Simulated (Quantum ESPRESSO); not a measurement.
## Strain and the band edges of BN

What does a small strain do to the gap and valleys of BN? The cell was relaxed beforehand at this level; its volume lies 7.6 % under that of the starting entry.

Calculated with Quantum ESPRESSO 7.5; DFT LDA, scalar-relativistic, plane waves, GBRV ultrasoft pseudopotentials.

### Step 1. The starting structure

The structure is orthorhombic, space group Fmm2 (No. 42). The conventional cell has a = 2.493 Å, b = 6.516 Å, c = 4.311 Å, α = 90.00°, β = 90.00°, γ = 90.00°. B has 3 N at 1.44 Å nearest. N has 3 B at 1.44 Å nearest. Farther neighbours and most contacts between anions are not listed.

As a file:

```cif
data_structure
_symmetry_space_group_name_H-M 'Fmm2'
_symmetry_Int_Tables_number 42
_cell_length_a 2.4933
_cell_length_b 6.5159
_cell_length_c 4.3113
_cell_angle_alpha 90.000
_cell_angle_beta 90.000
_cell_angle_gamma 90.000
_cell_volume 70.04
loop_
_atom_site_label
_atom_site_type_symbol
_atom_site_symmetry_multiplicity
_atom_site_Wyckoff_symbol
_atom_site_fract_x
_atom_site_fract_y
_atom_site_fract_z
_atom_site_occupancy
B1 B 4 a 0.50000 0.00000 0.50013 1
N1 N 4 a 0.50000 0.00000 0.16657 1
```

### Step 2. Ground state

The self-consistent density of the unstrained cell, on which its band runs build.

Input file scf.in:

```
&control
   calculation = 'scf'
   prefix = 'x'
   outdir = './tmp'
   pseudo_dir = './pseudo'
   tprnfor = .true.
   tstress = .true.
/
&system
   ibrav = 0
   nat = 2
   ntyp = 2
   ecutwfc = 45.0
   ecutrho = 270.0
   occupations = 'fixed'
   nbnd = 6
/
&electrons
   conv_thr = 1.0d-12
   mixing_beta = 0.7
   electron_maxstep = 100
/
ATOMIC_SPECIES
 B      10.8100  B.upf
 N      14.0070  N.upf
CELL_PARAMETERS angstrom
     0.000000000    3.257937798    2.155669083
     1.246631953    0.000000000    2.155669083
     1.246631953    3.257937798    0.000000000
ATOMIC_POSITIONS crystal
 B      0.000133308   0.000133308   0.999866692
 N      0.666566692   0.666566692   0.333433308
K_POINTS automatic
 10 10 10 0 0 0
```

On the command line:

```sh
$ OMP_NUM_THREADS=1 mpirun -n 4 pw.x -nk 4 -in scf.in > scf.out
```

The program printed:

```text
Program PWSCF v.7.5

     This program is part of the open-source Quantum ESPRESSO suite
     for quantum simulation of materials; please cite
         "P. Giannozzi et al., J. Phys.:Condens. Matter 21 395502 (2009);
         "P. Giannozzi et al., J. Phys.:Condens. Matter 29 465901 (2017);
         "P. Giannozzi et al., J. Chem. Phys. 152 154105 (2020);
     in publications or presentations arising from this work. More details at

     Message from routine setup:
[...]
Total force =     0.000002     Total SCF correction =     0.000000

     Computing stress (Cartesian axis) and pressure

          total   stress  (Ry/bohr**3)                   (kbar)     P=        0.78
   0.00000436  -0.00000000  -0.00000000            0.64       -0.00       -0.00
   0.00000000   0.00000700  -0.00000000            0.00        1.03       -0.00
  -0.00000000   0.00000000   0.00000452           -0.00        0.00        0.66

     Writing all to output data dir ./tmp/x.save/ :
     XML data file, charge density, pseudopotentials, collected wavefunctions

   JOB DONE.
[key lines of the parts left out:]
!    total energy              =     -26.73386607 Ry
convergence has been achieved in  13 iterations
```

The job ended after 5.2 s (4 MPI ranks of Intel Xeon Platinum 8488C (Sapphire Rapids), shared host; peak memory 0.08 GiB; 20 s of CPU time).

This step gave:

* free energy: -363.7328 eV
* energy per atom: -181.8664 eV
* volume per atom: 8.755 Å³
* pressure: 0.07767 GPa
* gap on the ground-state mesh: 3.326 eV

At this level the gap is 3.33 eV on the k-mesh of the self-consistent run, which can miss the band edges.

### Step 3. Effective masses

The curvature is taken from levels at small steps around each extremum, in 13 directions and at two step lengths.

Input file bands.in:

```
&control
  verbosity = 'high'
   calculation = 'bands'
   prefix = 'x'
   outdir = './tmp'
   pseudo_dir = './pseudo'
/
&system
  nbnd = 12
   ibrav = 0
   nat = 2
   ntyp = 2
   ecutwfc = 45.0
   ecutrho = 270.0
   occupations = 'fixed'
/
&electrons
  diago_full_acc = .true.
  diago_thr_init = 1.0d-9
   conv_thr = 1.0d-12
   mixing_beta = 0.7
   electron_maxstep = 100
/
ATOMIC_SPECIES
 B      10.8100  B.upf
 N      14.0070  N.upf
CELL_PARAMETERS angstrom
     0.000000000    3.257937798    2.155669083
     1.246631953    0.000000000    2.155669083
     1.246631953    3.257937798    0.000000000
ATOMIC_POSITIONS crystal
 B      0.000133308   0.000133308   0.999866692
 N      0.666566692   0.666566692   0.333433308
K_POINTS crystal
 159
   0.000000000 -0.500000000 -0.500000000 1
   0.000000000 -0.492063694 -0.492063694 1
   0.020740676 -0.500000000 -0.479259324 1
   0.013723416 -0.486276584 -0.500000000 1
   0.014665873 -0.494388185 -0.479722312 1
  -0.014665873 -0.494388185 -0.509054057 1
   0.009703920 -0.484684264 -0.494388185 1
  -0.009703920 -0.504092105 -0.494388185 1
      [... 151 more points cut here ...]
```

On the command line:

```sh
$ OMP_NUM_THREADS=1 mpirun -n 4 pw.x -nk 4 -in bands.in > bands.out
```

The program printed:

```text
[banner, memory and clock lines left out]
Program PWSCF v.7.5

     Atomic positions and unit cell read from directory:
     ./tmp/x.save/

     Message from routine setup:
     using ibrav=0 with symmetry is DISCOURAGED, use correct ibrav instead

     G-vector sticks info

     bravais-lattice index     =            0
     lattice parameter (alat)  =       7.3823  a.u.
     unit-cell volume          =     118.1652 (a.u.)^3
     number of atoms/cell      =            2
     number of atomic types    =            2
     number of electrons       =         8.00
[...]
25.5498  26.4982  30.8301  31.2919

          k =-1.5668 0.0249-0.0000 (   614 PWs)   bands (ev):

    -9.5054  -3.9837   0.5389   3.1233   8.2652  14.8183  19.5787  23.9717
    25.6054  26.5079  30.8189  31.1846

          k =-1.5668 0.0000 0.0249 (   614 PWs)   bands (ev):

    -9.5158  -3.9649   0.5425   3.0954   8.2858  14.8197  19.5863  24.0304
    25.5598  26.4804  30.8174  31.2882

     [... levels at further points cut ...]
          k = 0.9836 0.0490-0.0261 (   600 PWs)   bands (ev):

    -9.0415  -3.3361  -2.0909   4.6120   9.0746  16.6523  17.6791  21.3461
    22.8499  25.9885  26.5607  32.5383

     XML data file, pseudopotentials, collected wavefunctions
```

Elapsed: 4.3 s, on 4 MPI ranks; peak memory 0.09 GiB.

This step gave:

```yaml
gap: 3.221 eV
least_direct_gap_at_the_extrema: 4.998 eV
```

Principal masses from central differences at 0.008 and 0.03 1/Å; none where several bands meet, where no mass tensor could be fitted or where the gap at the point is too small for a parabola; 0.04 and 0.08 1/Å away from Γ, extrapolated to zero step, since the plane-wave count jumps with k; further search points (duplicates, points on the flank of a listed extremum, points without a mass tensor) are left out. Band extrema:

| band | point | k1 | k2 | k3 | valleys in the zone | degeneracy | E - E_VBM (eV) | direct gap there (eV) | m1 (m_e) | m2 (m_e) | m3 (m_e) | DOS mass of one valley (m_e) | conductivity mass (m_e) | non-parabolicity (1/eV) |
| --- | --- | --- | --- | --- | --- | --- | --- | --- | --- | --- | --- | --- | --- | --- |
| conduction | T | 0 | -0.5 | -0.5 | 1 | 1 | 3.221 | 5.139 | 0.21 | 0.739 | 2.28 | 0.708 | 0.458 | - |
| valence | (0.5,0.37,-0.13) | 0.4994 | 0.3657 | -0.1349 | 2 | 1 | 0 | 4.998 | 0.649 | 0.786 | 1.83 | 0.977 | 0.893 | - |

The refined gap is 3.221 eV, 104 meV under the value on the ground-state mesh, which misses an extremum.

### Step 4. Ground state of the strained cell: uniform, +1 %

Uniform scaling of the cell gives the volume potentials and the stiffness against it.

The cell differs from the one that the last finished run ended in (a 3.907 → 3.946 Å, b 2.490 → 2.515 Å, c 3.488 → 3.523 Å).

Input file relax.in:

```
&control
   calculation = 'relax'
   prefix = 'x'
   outdir = './tmp'
   pseudo_dir = './pseudo'
   tprnfor = .true.
   tstress = .true.
   forc_conv_thr = 1.5d-04
   etot_conv_thr = 1.0d-06
   nstep = 40
/
&system
   ibrav = 0
   nat = 2
   ntyp = 2
   ecutwfc = 45.0
   ecutrho = 270.0
   occupations = 'fixed'
   nbnd = 6
/
&electrons
   conv_thr = 1.0d-10
   mixing_beta = 0.7
   electron_maxstep = 100
/
&ions
/
ATOMIC_SPECIES
 B      10.8100  B.upf
 N      14.0070  N.upf
CELL_PARAMETERS angstrom
     0.000000000    3.290517176    2.177225774
     1.259098273    0.000000000    2.177225774
     1.259098273    3.290517176    0.000000000
ATOMIC_POSITIONS crystal
 B      0.000133308   0.000133308   0.999866692
 N      0.666566692   0.666566692   0.333433308
K_POINTS automatic
 8 8 8 0 0 0
```

On the command line:

```sh
$ OMP_NUM_THREADS=1 mpirun -n 4 pw.x -nk 4 -in relax.in > relax.out
```

The program printed:

```text
[banner, memory and clock lines left out]
Program PWSCF v.7.5

     Message from routine setup:
     using ibrav=0 with symmetry is DISCOURAGED, use correct ibrav instead

     G-vector sticks info

     bravais-lattice index     =            0
     lattice parameter (alat)  =       7.4561  a.u.
     unit-cell volume          =     121.7458 (a.u.)^3
     number of atoms/cell      =            2
     number of atomic types    =            2
     number of electrons       =         8.00
[...]
Energy error            =      4.0E-09 Ry
     Gradient error          =      4.4E-05 Ry/Bohr

     bfgs converged in   1 scf cycles and   0 bfgs steps
     (criteria: energy <  1.0E-06 Ry, force <  1.5E-04 Ry/Bohr)

     End of BFGS Geometry Optimization

     Final energy             =     -26.7330082122 Ry
Begin final coordinates

ATOMIC_POSITIONS (crystal)
B                0.0001333080        0.0001333080        0.9998666920
N                0.6665666920        0.6665666920        0.3334333080
End final coordinates

     XML data file, charge density, pseudopotentials, collected wavefunctions
[key lines of the parts left out:]
!    total energy              =     -26.73300821 Ry
convergence has been achieved in  10 iterations
```

It took 3.3 s on 4 MPI ranks; peak memory 0.13 GiB.

Hardly anything moved in the relaxation; the energy changed by under 0.2 meV an atom.

A gap read on the k-mesh alone can miss the band edges.

### Step 5. Strained cell: uniform, +1 %

The levels at the band extrema in this cell.

Input file bands.in:

```
&control
  verbosity = 'high'
   calculation = 'bands'
   prefix = 'x'
   outdir = './tmp'
   pseudo_dir = './pseudo'
/
&system
  nbnd = 10
   ibrav = 0
   nat = 2
   ntyp = 2
   ecutwfc = 45.0
   ecutrho = 270.0
   occupations = 'fixed'
/
&electrons
  diago_full_acc = .true.
  diago_thr_init = 1.0d-9
   conv_thr = 1.0d-10
   mixing_beta = 0.7
   electron_maxstep = 100
/
ATOMIC_SPECIES
 B      10.8100  B.upf
 N      14.0070  N.upf
CELL_PARAMETERS angstrom
     0.000000000    3.290517176    2.177225774
     1.259098273    0.000000000    2.177225774
     1.259098273    3.290517176    0.000000000
ATOMIC_POSITIONS crystal
 B      0.000133308   0.000133308   0.999866692
 N      0.666566692   0.666566692   0.333433308
K_POINTS crystal
 3
   0.000000000  0.500000000  0.500000000 1
  -0.499363929  0.365718334 -0.133640868 1
  -0.499363929 -0.365723061  0.134917737 1
```

On the command line:

```sh
$ OMP_NUM_THREADS=1 mpirun -n 4 pw.x -nk 4 -in bands.in > bands.out
```

The program printed:

```text
[banner, memory and clock lines left out]
Program PWSCF v.7.5

     Atomic positions and unit cell read from directory:
     ./tmp/x.save/

     Message from routine setup:
     using ibrav=0 with symmetry is DISCOURAGED, use correct ibrav instead

     Message from routine divide_et_impera:
     suboptimal parallelization: some nodes have no k-points

     G-vector sticks info

     bravais-lattice index     =            0
     lattice parameter (alat)  =       7.4561  a.u.
     unit-cell volume          =     121.7458 (a.u.)^3
     number of atoms/cell      =            2
[...]
Computing kpt #:     1  of     1 on this pool

     ethr =  1.00E-09,  avg # of iterations = 20.7

     End of band structure calculation

          k = 1.5668 0.0000 0.0000 (   626 PWs)   bands (ev):

    -9.7056  -4.1551   0.3026   2.8931   7.9618  14.2221  19.0485  23.2721
    24.8954  25.6543

          k = 1.1461-0.5988-0.0000 (   618 PWs)   bands (ev):

    -9.3504  -3.6873  -2.1813   4.7386   9.6530  16.5585  17.8943  18.4729
    21.0236  23.9576

          k = 0.4208 0.0008-0.9061 (   618 PWs)   bands (ev):

    -9.3504  -3.6873  -2.1813   4.7386   9.6530  16.5585  17.8943  18.4729
    21.0236  23.9576

     XML data file, pseudopotentials, collected wavefunctions
```

Run time: 1.7 s. Hardware: 4 MPI ranks; peak memory 0.13 GiB.

From the highest filled level of the list; bands 1 to 4 are filled. Levels at the listed points:

| k1 | k2 | k3 | band 2 (eV) | band 3 (eV) | band 4 (eV) | band 5 (eV) | band 6 (eV) | band 7 (eV) |
| --- | --- | --- | --- | --- | --- | --- | --- | --- |
| 0 | 0.5 | 0.5 | -8.894 | -4.436 | -1.845 | 3.223 | 9.483 | 14.31 |
| -0.4994 | 0.3657 | -0.1336 | -8.426 | -6.92 | 0 | 4.914 | 11.82 | 13.16 |
| -0.4994 | -0.3657 | 0.1349 | -8.426 | -6.92 | 0 | 4.914 | 11.82 | 13.16 |

### Step 6. Ground state of the strained cell: uniform, -1 %

The opposite sign, so that central differences cancel the even orders.

The cell differs from the one that the last finished run ended in (a 3.946 → 3.867 Å, b 2.515 → 2.465 Å, c 3.523 → 3.453 Å).

Changes to relax.in since step 4:

```diff
@@ -31,5 +31,5 @@
 CELL_PARAMETERS angstrom
-     0.000000000    3.290517176    2.177225774
-     1.259098273    0.000000000    2.177225774
-     1.259098273    3.290517176    0.000000000
+     0.000000000    3.225358420    2.134112392
+     1.234165633    0.000000000    2.134112392
+     1.234165633    3.225358420    0.000000000
 ATOMIC_POSITIONS crystal
```

On the command line:

```sh
$ OMP_NUM_THREADS=1 mpirun -n 4 pw.x -nk 4 -in relax.in > relax.out
```

The program printed:

```text
[banner, memory and clock lines left out]
Program PWSCF v.7.5

     Message from routine setup:
     using ibrav=0 with symmetry is DISCOURAGED, use correct ibrav instead

     G-vector sticks info

     bravais-lattice index     =            0
     lattice parameter (alat)  =       7.3085  a.u.
     unit-cell volume          =     114.6556 (a.u.)^3
     number of atoms/cell      =            2
     number of atomic types    =            2
     number of electrons       =         8.00
[...]
Energy error            =      5.6E-09 Ry
     Gradient error          =      5.3E-05 Ry/Bohr

     bfgs converged in   1 scf cycles and   0 bfgs steps
     (criteria: energy <  1.0E-06 Ry, force <  1.5E-04 Ry/Bohr)

     End of BFGS Geometry Optimization

     Final energy             =     -26.7328664880 Ry
Begin final coordinates

ATOMIC_POSITIONS (crystal)
B                0.0001333080        0.0001333080        0.9998666920
N                0.6665666920        0.6665666920        0.3334333080
End final coordinates

     XML data file, charge density, pseudopotentials, collected wavefunctions
[key lines of the parts left out:]
!    total energy              =     -26.73286649 Ry
convergence has been achieved in   9 iterations
```

Run time: 2.7 s. Hardware: 4 MPI ranks; peak memory 0.13 GiB.

No atom moved by 0.005 Å in the relaxation.

### Step 7. Strained cell: uniform, -1 %

Changes to bands.in since step 5:

```diff
@@ -27,5 +27,5 @@
 CELL_PARAMETERS angstrom
-     0.000000000    3.290517176    2.177225774
-     1.259098273    0.000000000    2.177225774
-     1.259098273    3.290517176    0.000000000
+     0.000000000    3.225358420    2.134112392
+     1.234165633    0.000000000    2.134112392
+     1.234165633    3.225358420    0.000000000
 ATOMIC_POSITIONS crystal
```

On the command line:

```sh
$ OMP_NUM_THREADS=1 mpirun -n 4 pw.x -nk 4 -in bands.in > bands.out
```

The program printed:

```text
[banner, memory and clock lines left out]
Program PWSCF v.7.5

     Atomic positions and unit cell read from directory:
     ./tmp/x.save/

     Message from routine setup:
     using ibrav=0 with symmetry is DISCOURAGED, use correct ibrav instead

     Message from routine divide_et_impera:
     suboptimal parallelization: some nodes have no k-points

     G-vector sticks info

     bravais-lattice index     =            0
     lattice parameter (alat)  =       7.3085  a.u.
     unit-cell volume          =     114.6556 (a.u.)^3
     number of atoms/cell      =            2
[...]
Computing kpt #:     1  of     1 on this pool

     ethr =  1.00E-09,  avg # of iterations = 22.0

     End of band structure calculation

          k = 1.5668 0.0000 0.0000 (   600 PWs)   bands (ev):

    -9.2950  -3.8008   0.7844   3.3506   8.5601  15.4313  20.1458  24.8404
    26.2402  27.3883

          k = 1.1461-0.5988-0.0000 (   602 PWs)   bands (ev):

    -8.9150  -3.4103  -1.7134   5.3436  10.4261  17.5832  18.8804  19.3339
    22.3720  25.6792

          k = 0.4208 0.0008-0.9061 (   602 PWs)   bands (ev):

    -8.9150  -3.4103  -1.7134   5.3436  10.4261  17.5832  18.8804  19.3339
    22.3720  25.6792

     XML data file, pseudopotentials, collected wavefunctions
```

The job ended after 1.7 s (4 MPI ranks; peak memory 0.13 GiB).

From the highest filled level of the list; bands 1 to 4 are filled. Levels at the listed points:

| k1 | k2 | k3 | band 2 (eV) | band 3 (eV) | band 4 (eV) | band 5 (eV) | band 6 (eV) | band 7 (eV) |
| --- | --- | --- | --- | --- | --- | --- | --- | --- |
| 0 | 0.5 | 0.5 | -9.145 | -4.559 | -1.993 | 3.216 | 10.09 | 14.8 |
| -0.4994 | 0.3657 | -0.1336 | -8.754 | -7.057 | 0 | 5.082 | 12.24 | 13.54 |
| -0.4994 | -0.3657 | 0.1349 | -8.754 | -7.057 | 0 | 5.082 | 12.24 | 13.54 |

### Step 8. Ground state of the strained cell: along x, +1 %

A stretch along x gives the potentials and stresses for that axis.

The cell differs from the one that the last finished run ended in (a 3.867 → 3.907 Å, b 2.465 → 2.496 Å, c 3.453 → 3.493 Å).

Changes to relax.in since step 6:

```diff
@@ -31,5 +31,5 @@
 CELL_PARAMETERS angstrom
-     0.000000000    3.225358420    2.134112392
-     1.234165633    0.000000000    2.134112392
-     1.234165633    3.225358420    0.000000000
+     0.000000000    3.257937798    2.155669083
+     1.259098273    0.000000000    2.155669083
+     1.259098273    3.257937798    0.000000000
 ATOMIC_POSITIONS crystal
```

On the command line:

```sh
$ OMP_NUM_THREADS=1 mpirun -n 4 pw.x -nk 4 -in relax.in > relax.out
```

The program printed:

```text
[banner, memory and clock lines left out]
Program PWSCF v.7.5

     Message from routine setup:
     using ibrav=0 with symmetry is DISCOURAGED, use correct ibrav instead

     G-vector sticks info

     bravais-lattice index     =            0
     lattice parameter (alat)  =       7.3823  a.u.
     unit-cell volume          =     119.3469 (a.u.)^3
     number of atoms/cell      =            2
     number of atomic types    =            2
     number of electrons       =         8.00
[...]
Gradient error          =      1.3E-05 Ry/Bohr

     bfgs converged in   4 scf cycles and   3 bfgs steps
     (criteria: energy <  1.0E-06 Ry, force <  1.5E-04 Ry/Bohr)

     End of BFGS Geometry Optimization

     Final energy             =     -26.7335155709 Ry

     File ./tmp/x.bfgs deleted, as requested
Begin final coordinates

ATOMIC_POSITIONS (crystal)
B                0.0004868066        0.0004868066        0.9995131934
N                0.6662131934        0.6662131934        0.3337868066
End final coordinates

     XML data file, charge density, pseudopotentials, collected wavefunctions
[key lines of the parts left out:]
!    total energy              =     -26.73351557 Ry
convergence has been achieved in   3 iterations
```

Elapsed: 5.3 s, on 4 MPI ranks; peak memory 0.13 GiB.

Hardly anything moved in the relaxation; the energy changed by under 0.2 meV an atom.

(Continued in part 2 of 3.)

[Launcher and loader lines and one remark on files are left out of these logs.]

[Logs are printed without paths, hosts, clocks, repeated set-up lines and the standing remarks that a program may print on its own settings, such as how far it seeks lower states.]

[Hosts, paths, dates, database ids (printed as entryN), source tags and the programs' standing remarks are cut or masked in the printed files.]
